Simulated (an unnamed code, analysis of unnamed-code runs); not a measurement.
# Al adatom (hollow) on monolayer ZrSe2, part 3 of 3

Question: how strongly does the Al adatom (hollow) bind to monolayer ZrSe2, in which spin state, and does it put states into the gap? Model: a cell of 27 host atoms with 1 Al put in, with vacuum above and below.

unnamed code; plane-wave PAW DFT, PBE; supercells relaxed in a periodic cell with vacuum, the primitive cell and the final single points with the Coulomb interaction cut along the normal.

So far, gap on the k-mesh (eV): step 4 (band edges against the vacuum level) 0.492.

**6. Energies and states on the vacuum scale**

Level of this step: plane-wave PAW DFT, PBE, Coulomb cut-off along the normal; single point of a defect in a monolayer on the structure relaxed with PBE (unnamed code).

Single points with the cut-off give energies without the images along the normal, and levels against the vacuum; the images in the plane remain.

The cell differs from the one that the last finished run ended in (c 22.000 → 38.000 Å).

Input file q0_M1.point.pbe/input.yaml:

```yaml
crystal:
  lattice:
    - [11.3986133, 0.0, 0.0]
    - [-5.69930665, 9.87148869, 0.0]
    - [0.0, 0.0, 38.0]
  atoms:
    - { symbol: Zr, position: [0.11108126, 0.22258692, 0.50009432] }
    - { symbol: Se, position: [0.33366087, 0.00024068, 0.54180933] }
[... 5 atom lines left out ...]
    - { symbol: Se, position: [0.33482426, 0.66786356, 0.54310101] }
[... 2 atom lines left out ...]
    - { symbol: Se, position: [0.66618372, -0.00080945, 0.5430181] }
[... 1 atom line left out ...]
    - { symbol: Zr, position: [0.44314297, 0.55349939, 0.49917529] }
[... 3 atom lines left out ...]
    - { symbol: Se, position: [0.6661234, 0.66767507, 0.54302736] }
[... 7 atom lines left out ...]
    - { symbol: Zr, position: [0.78059619, 0.89044161, 0.49919043] }
[... 2 atom lines left out ...]
    - { symbol: Al, position: [0.55590361, 0.7782902, 0.58369513] }
  periodic: [true, true, false]
basis:
  ecutwfc: 420
  xc_grid: 2
hamiltonian:
  xc: pbe
kpoints:
  mp_grid: { grid: [2, 2, 1] }
magnetization:
  spin_polarized: true
  initial_magnetization: 1
  spin_locking: { lock_magnetization: hard }
scf:
  occupations: { method: fermi_dirac, width: 0.01 }
  max_iter: 80
output:
  forces: true
  eigenvalues: true
  eigenstates: { localisation: true }
  populations: true
  band_densities: [{ bands: [v1, v1] }, { bands: [c1, c1] }]
  dos: { e_range: [-4, 4], de: 0.05, method: smearing }
  write_density: true
  write_potential: true
  volumetric_format: npy
checkpoint:
  write: "../q0_M1.point.pbe.run"
  compress: false
  write_wavefunctions: false
  write_every: 100000
```

The run is started by

```sh
dft run input.yaml --threads 4 --pin off --max-ram 10362MiB --backend cpu --events-out ev --progress --plain --runs-dir out
```

Numbers of over 12 decimals in the logs are rounded to 6 here.

The program printed:

```text
[...]
Crystal: 28 atoms, lattice volume = 4275.809 Å³
Basis set: ecut = 420 eV, 83425 PW (Γ), exchange–correlation on 160×160×512 points (8 copies of the dense FFT grid, shifted against one another)
Bands: 240, of which v1, the nominal top of the filled ones, is band 200 counted from 1 (199 counted from 0)
Symmetry: 1 space group operations
[...]
k-points: 4
[...]
Starting moments: Σ|m| = 1 μB on 28 of 28 sites
[...]
SCF iter   1: F=—  HF=-136658.168495 eV  |F-HF|=—  |Δ(HF+E_count)|=         —  Δρ=5.97e-3 (↑5.58e-3 ↓5.97e-3)  dr2=1.29e1  dr2_m=4.98e-3  M=1.000 μB ∫|m|=1.008 μB  β_m=0.30  ethr=3.10e-3  ⟨swp⟩=11.0  Hψ=9693  notcnv=0  defer=64
[...]
SCF iter  12: F=-136671.086875 eV  HF=-136671.086875 eV  |F-HF|=9.16e-8  |Δ(HF+E_count)|=   3.23e-7  Δρ=2.40e-7 (↑2.07e-7 ↓2.40e-7)  dr2=1.83e-8  dr2_m=2.83e-10  M=1.000 μB ∫|m|=1.157 μB  ethr=2.04e-11  ⟨swp⟩=24.9  Hψ=18677  notcnv=0
SCF 1 converged in 12 iterations: F = -136671.086875 eV  dr2 = 1.83e-8
[...]
WARN: The output density's exchange-correlation potential varies sharply where the density is thin. Do not read a vacuum level from v_tot or v_xc, or from such a field of the output density. [...]
SCF converged after 12 iterations
[...]
the last check of whether an eigenvalue changes by more than its tolerance under the output density was not made (no_room)
Magnetization: 1.0000 μB (200.0000 up, 199.0000 down)
Absolute magnetization: 1.1580 μB (∫|ρ↑−ρ↓|, with the PAW one-centre terms)
[...]
Per-site moments (μB) at R_I (Å): [(0.040061, 1.115467), (-0.00113491, 1.115039), (0.000739686, 1.115467), [... 25 left out ...]
Free energy (F): -136671.086875 eV
[...]
Internal energy: -136671.083493 eV  (E = F + TS)
E sigma→0 (E₀):  -136671.085184 eV
Entropy (-TS):   -0.003382 eV (-0.121 meV/atom)
Fermi energy:    -4.932527 (↑ -4.913212, ↓ -5.245900) eV
[...]
--- Forces (eV/Å), atoms counted from 1 ---
  atom   1  Zr    -0.00025203     0.00021080    -0.00326366
  atom   2  Se     0.00621223    -0.00391984    -0.00180787
  [... 2 atoms left out ...]
  atom   5  Se     0.00474165     0.00666186     0.00221135
  [... 2 atoms left out ...]
  atom   8  Se    -0.00014643     0.00079308    -0.00186810
  [... 2 atoms left out ...]
  atom  11  Se     0.00282339     0.00195437     0.00699540
  [... 1 atom left out ...]
  atom  13  Zr     0.00295664    -0.00776177    -0.00462900
  [... 2 atoms left out ...]
  atom  16  Zr    -0.00357212     0.00137599     0.00007447
  atom  17  Se     0.00085904    -0.00061760     0.00926618
  [... 2 atoms left out ...]
  atom  20  Se     0.00053547     0.00333866    -0.00069754
  [... 4 atoms left out ...]
  atom  25  Zr    -0.00147816     0.01219630    -0.01300775
  [... 2 atoms left out ...]
  atom  28  Al    -0.00283539     0.00076860    -0.00198027
  max |Σ_I F_I| component: 2.95e-6 eV/Å
--- Band table (eV; the first three rows and the last of 8) ---
[...]
[... further k-points left out ...]
  ° read free of the cell's end (the report's vacuum.weakly_bound_levels)
--- Löwdin populations: 28 sites ---
  site symbol       q [e]    m [muB]
     0     Zr     11.2516     0.0754
     1     Se     16.3301    -0.0027
  [... 2 atoms left out ...]
     4     Se     16.3300    -0.0027
  [... 2 atoms left out ...]
     7     Se     16.3122    -0.0038
  [... 2 atoms left out ...]
    10     Se     16.3109    -0.0044
  [... 1 atom left out ...]
    12     Zr     11.2695     0.1175
  [... 2 atoms left out ...]
    15     Zr     11.2693     0.1169
    16     Se     16.3103    -0.0045
  [... 2 atoms left out ...]
    19     Se     16.3295    -0.0028
  [... 4 atoms left out ...]
    24     Zr     11.2705     0.1205
  [... 2 atoms left out ...]
    27     Al      2.7484    -0.0048
  spilling = 0.003099 (of n_electrons = 399.000000)
--- Band densities, each state counted as filled ---
  window                                       electrons  max residual (eV)  cut levels
  bands: [v1, v1]                    1.000000 + 1.000000             1.1e-4           1
  bands: [c1, c1]                    1.000000 + 1.000000             4.3e-4           1
```

It took 7 min on 4 threads of Arm Neoverse V1, shared host; peak memory 8.4 GiB; 27 min of CPU time.

With the cut-off the largest force on the relaxed structure is 0.018 eV/Å, so the structure stays at rest.

From eigenstates.tsv, first k-point; energies on the run's zero. The participation number counts the atoms that a state is spread over, of 28; bands count from 0.

| spin | band | energy (eV) | occupation | participation | largest share on | share |
| --- | --- | --- | --- | --- | --- | --- |
| down | 193 | -6.506 | 1.00 | 17.2 | Se6 | 0.08 |
| down | 194 | -6.495 | 1.00 | 15.2 | Se3 | 0.13 |
| down | 195 | -6.494 | 1.00 | 15.1 | Se3 | 0.13 |
| down | 196 | -5.704 | 1.00 | 5.0 | Al28 | 0.42 |
| down | 197 | -5.540 | 1.00 | 20.3 | Se3 | 0.06 |
| down | 198 | -5.540 | 1.00 | 20.3 | Se3 | 0.06 |
| down | 199 | -4.812 | 0.00 | 14.6 | Zr4 | 0.14 |
| down | 200 | -4.812 | 0.00 | 14.7 | Zr22 | 0.12 |
| down | 201 | -4.761 | 0.00 | 16.1 | Zr7 | 0.11 |
| down | 202 | -4.739 | 0.00 | 14.9 | Zr10 | 0.12 |
| down | 203 | -4.739 | 0.00 | 14.9 | Zr1 | 0.12 |
| up | 195 | -6.504 | 1.00 | 15.1 | Se3 | 0.13 |
| up | 196 | -5.717 | 1.00 | 5.2 | Al28 | 0.41 |
| up | 197 | -5.541 | 1.00 | 20.4 | Se3 | 0.06 |
| up | 198 | -5.541 | 1.00 | 20.4 | Se3 | 0.06 |
| up | 199 | -4.917 | 0.60 | 14.1 | Zr22 | 0.13 |
| up | 200 | -4.909 | 0.40 | 14.1 | Zr4 | 0.15 |
| up | 201 | -4.833 | 0.00 | 16.2 | Zr7 | 0.10 |
| up | 202 | -4.807 | 0.00 | 15.1 | Zr7 | 0.12 |
| up | 203 | -4.806 | 0.00 | 15.0 | Zr10 | 0.12 |
| up | 204 | -4.786 | 0.00 | 17.2 | Zr16 | 0.10 |
| up | 205 | -4.357 | 0.00 | 13.0 | Zr1 | 0.10 |

Löwdin populations of the atoms near the centre, and their excess over far atoms of the same element, which can also hold differences between inequivalent host sites (the log counts sites from 0):

| atom | distance from the centre (Å) | electrons | excess |
| --- | --- | --- | --- |
| Al28 | 0.07 | 2.748 | - |
| Se8 | 2.63 | 16.312 | 0.004 |
| Se17 | 2.63 | 16.310 | 0.002 |
| Se11 | 2.64 | 16.311 | 0.002 |
| Zr13 | 3.84 | 11.270 | 0.018 |
| Zr25 | 3.85 | 11.271 | 0.019 |
| Zr16 | 3.85 | 11.269 | 0.018 |
| Se5 | 4.63 | 16.330 | 0.021 |

The largest moments in the atoms' spheres: Zr22 0.07, Zr19 0.07, Zr4 0.07, Zr25 0.06, Zr13 0.06, Zr16 0.06 μB.

Spin density in the ca plane at fractional y = 0.778, through the centre, with atoms of Se and Al within 0.45 Å of it.

Ten even steps from '0' (-0.97 × 1e-3 e/Å³) to '9' (6.26 × 1e-3 e/Å³), each cell a mean:
```
11111223200112232111111111111111111111111111
11111258610001233211111111111111111111111111
11111369611001233211111111111111111111111111
11111235200001343211111111111111111111111111
11111111001123553210111111111111111111111111
11111111123468633211111111111111111111111111
11111111123589523321111111111111111111111111
11111111122455333321111111111111111111111111
11111111100112233211111100011111111111111111
11111123210001222211111100011111111111111111
11111235421001122211111100001111111111111111
11111123200001222211111100011111111111111111
11111111100122233211111100011111111111111111
11111111123466423321111111111111111111111111
11111111123699522321111111111111111111111111
11111111123457533211111111111111111111111111
11111111001113443210111111111111111111111111
11111235300001343211111111111111111111111111
11111259621001233211111111111111111111111111
11111247510001232211111111111111111111111111
11111123200122232111111111111111111111111111
11111111112454322211111111111111111111111111
11111111123576212222211111111111111111111111
11111111112444322111111111111111111111111111
```
Columns run along c (16.0 Å, from fractional 0.37 to 0.79 of the cell), rows up along a (11.4 Å). Atoms in or near the plane, at fractional coordinates: Se at (0.46, 0.22), Se at (0.46, 0.56), Se at (0.46, 0.89), Al at (0.58, 0.56).

Electrostatic potential energy in the ca plane at fractional y = 0.778, through the centre, with atoms of Se and Al within 0.45 Å of it. With pseudopotentials it is smooth inside the atoms' cores, unlike the true potential.

Values in eV, 13 rows by 16 columns, each cell a mean:
```
  0   0  -7 -17  -9  -4  -2  -1   0   0   0   0   0   0   0   0
  0   0 -12 -15 -13  -2  -1   0   0   0   0   0   0   0   0   0
  0   0  -3 -12  -8  -6  -4  -2  -1   0   0   0   0   0   0   0
  0   0   0  -3 -10 -11  -8  -4  -2  -1   0   0   0   0   0   0
  0   0  -3 -12  -8  -6  -5  -8 -12  -3  -1   0   0   0   0   0
  0   0 -11 -15 -13  -2  -3 -16 -16  -8  -1   0   0   0   0   0
  0   0  -6 -17 -10  -4  -4 -12 -16  -5  -1   0   0   0   0   0
  0   0  -1  -3  -9 -10  -8  -5  -3  -1   0   0   0   0   0   0
  0   0  -1  -6  -8  -8  -6  -3  -1   0   0   0   0   0   0   0
  0   0 -10 -17 -12  -3  -2  -1   0   0   0   0   0   0   0   0
  0   0 -10 -17 -12  -3  -1  -1   0   0   0   0   0   0   0   0
  0   0  -1  -6  -8  -9  -5  -2   0   0   0   0   0   0   0   0
  0   0  -1  -3  -9 -11  -7  -3   0   0   0   0   0   0   0   0
```
Columns run along c (16.0 Å, from fractional 0.37 to 0.79 of the cell; values clipped at the 3rd and 97th percentile), rows up along a (11.4 Å). Atoms in or near the plane, at fractional coordinates: Se at (0.46, 0.22), Se at (0.46, 0.56), Se at (0.46, 0.89), Al at (0.58, 0.56).

Valence density in the ca plane at fractional y = 0.778, through the centre, with atoms of Se and Al within 0.45 Å of it. It is the smooth field of the valence electrons, not physical close to the nuclei.

Values in e/Å³, 13 rows by 16 columns, each cell a mean:
```
 0  0  0  3  0  0  0  0  0  0  0  0  0  0  0  0
 0  0  1 15  1  0  0  0  0  0  0  0  0  0  0  0
 0  0  0  1  0  0  0  0  0  0  0  0  0  0  0  0
 0  0  0  0  0  0  0  0  0  0  0  0  0  0  0  0
 0  0  0  1  0  0  0  0  0  0  0  0  0  0  0  0
 0  0  1 15  1  0  0  0  0  0  0  0  0  0  0  0
 0  0  0  3  0  0  0  0  0  0  0  0  0  0  0  0
 0  0  0  0  0  0  0  0  0  0  0  0  0  0  0  0
 0  0  0  0  0  0  0  0  0  0  0  0  0  0  0  0
 0  0  1  9  1  0  0  0  0  0  0  0  0  0  0  0
 0  0  1  9  1  0  0  0  0  0  0  0  0  0  0  0
 0  0  0  0  0  0  0  0  0  0  0  0  0  0  0  0
 0  0  0  0  0  0  0  0  0  0  0  0  0  0  0  0
```
Columns run along c (16.0 Å, from fractional 0.37 to 0.79 of the cell), rows up along a (11.4 Å). Atoms in or near the plane, at fractional coordinates: Se at (0.46, 0.22), Se at (0.46, 0.56), Se at (0.46, 0.89), Al at (0.58, 0.56).

Formation energy from total energies, with Al (fcc) as references:

| total moment (μB) | formation energy (eV) |
| --- | --- |
| 1 | 0.81 |

**7. What came out**

| Item | Value |
| --- | --- |
| valence top of the perfect sheet below vacuum | 5.62 eV |
| gap of the perfect sheet (PBE) | 0.49 eV |
| largest displacement, common shift taken out | 0.06 Å |
| height of the adatom over the sheet's highest atom | 1.54 Å |
| shortest bond of the adatom | Se 2.67 Å |
| formation energy, elements as references (PBE) | 0.81 eV |
| moment of the lowest state among those obtained | 1 μB |

In words: Under PBE the neutral adatom costs 0.81 eV against the perfect sheet and the elements' reference phases, with the moment held at 1 μB, the only one obtained. A positive value against the bulk element means that adatoms would rather gather into the element's own phase than spread over the sheet. Not obtained: single point, charge 0, PBE0 at 1 μB (time limit). Keep in mind: the images lie 11.4 Å apart in the plane; semilocal functionals make the gap too small and spread bound carriers; Kohn–Sham levels are not transition levels, and excitons, strong in sheets, are left out; a free-standing sheet, no substrate.

[Logs are printed without paths, hosts, clocks, repeated set-up lines and the standing remarks that a program may print on its own settings, such as how far it seeks lower states.]

[Hosts, paths, dates, database ids (printed as entryN), source tags and the programs' standing remarks are cut or masked in the printed files.]

[Maps of the electrostatic potential energy from the unnamed code leave out the sawtooth potential of an applied field or a dipole correction, so their vacuum need not be flat.]
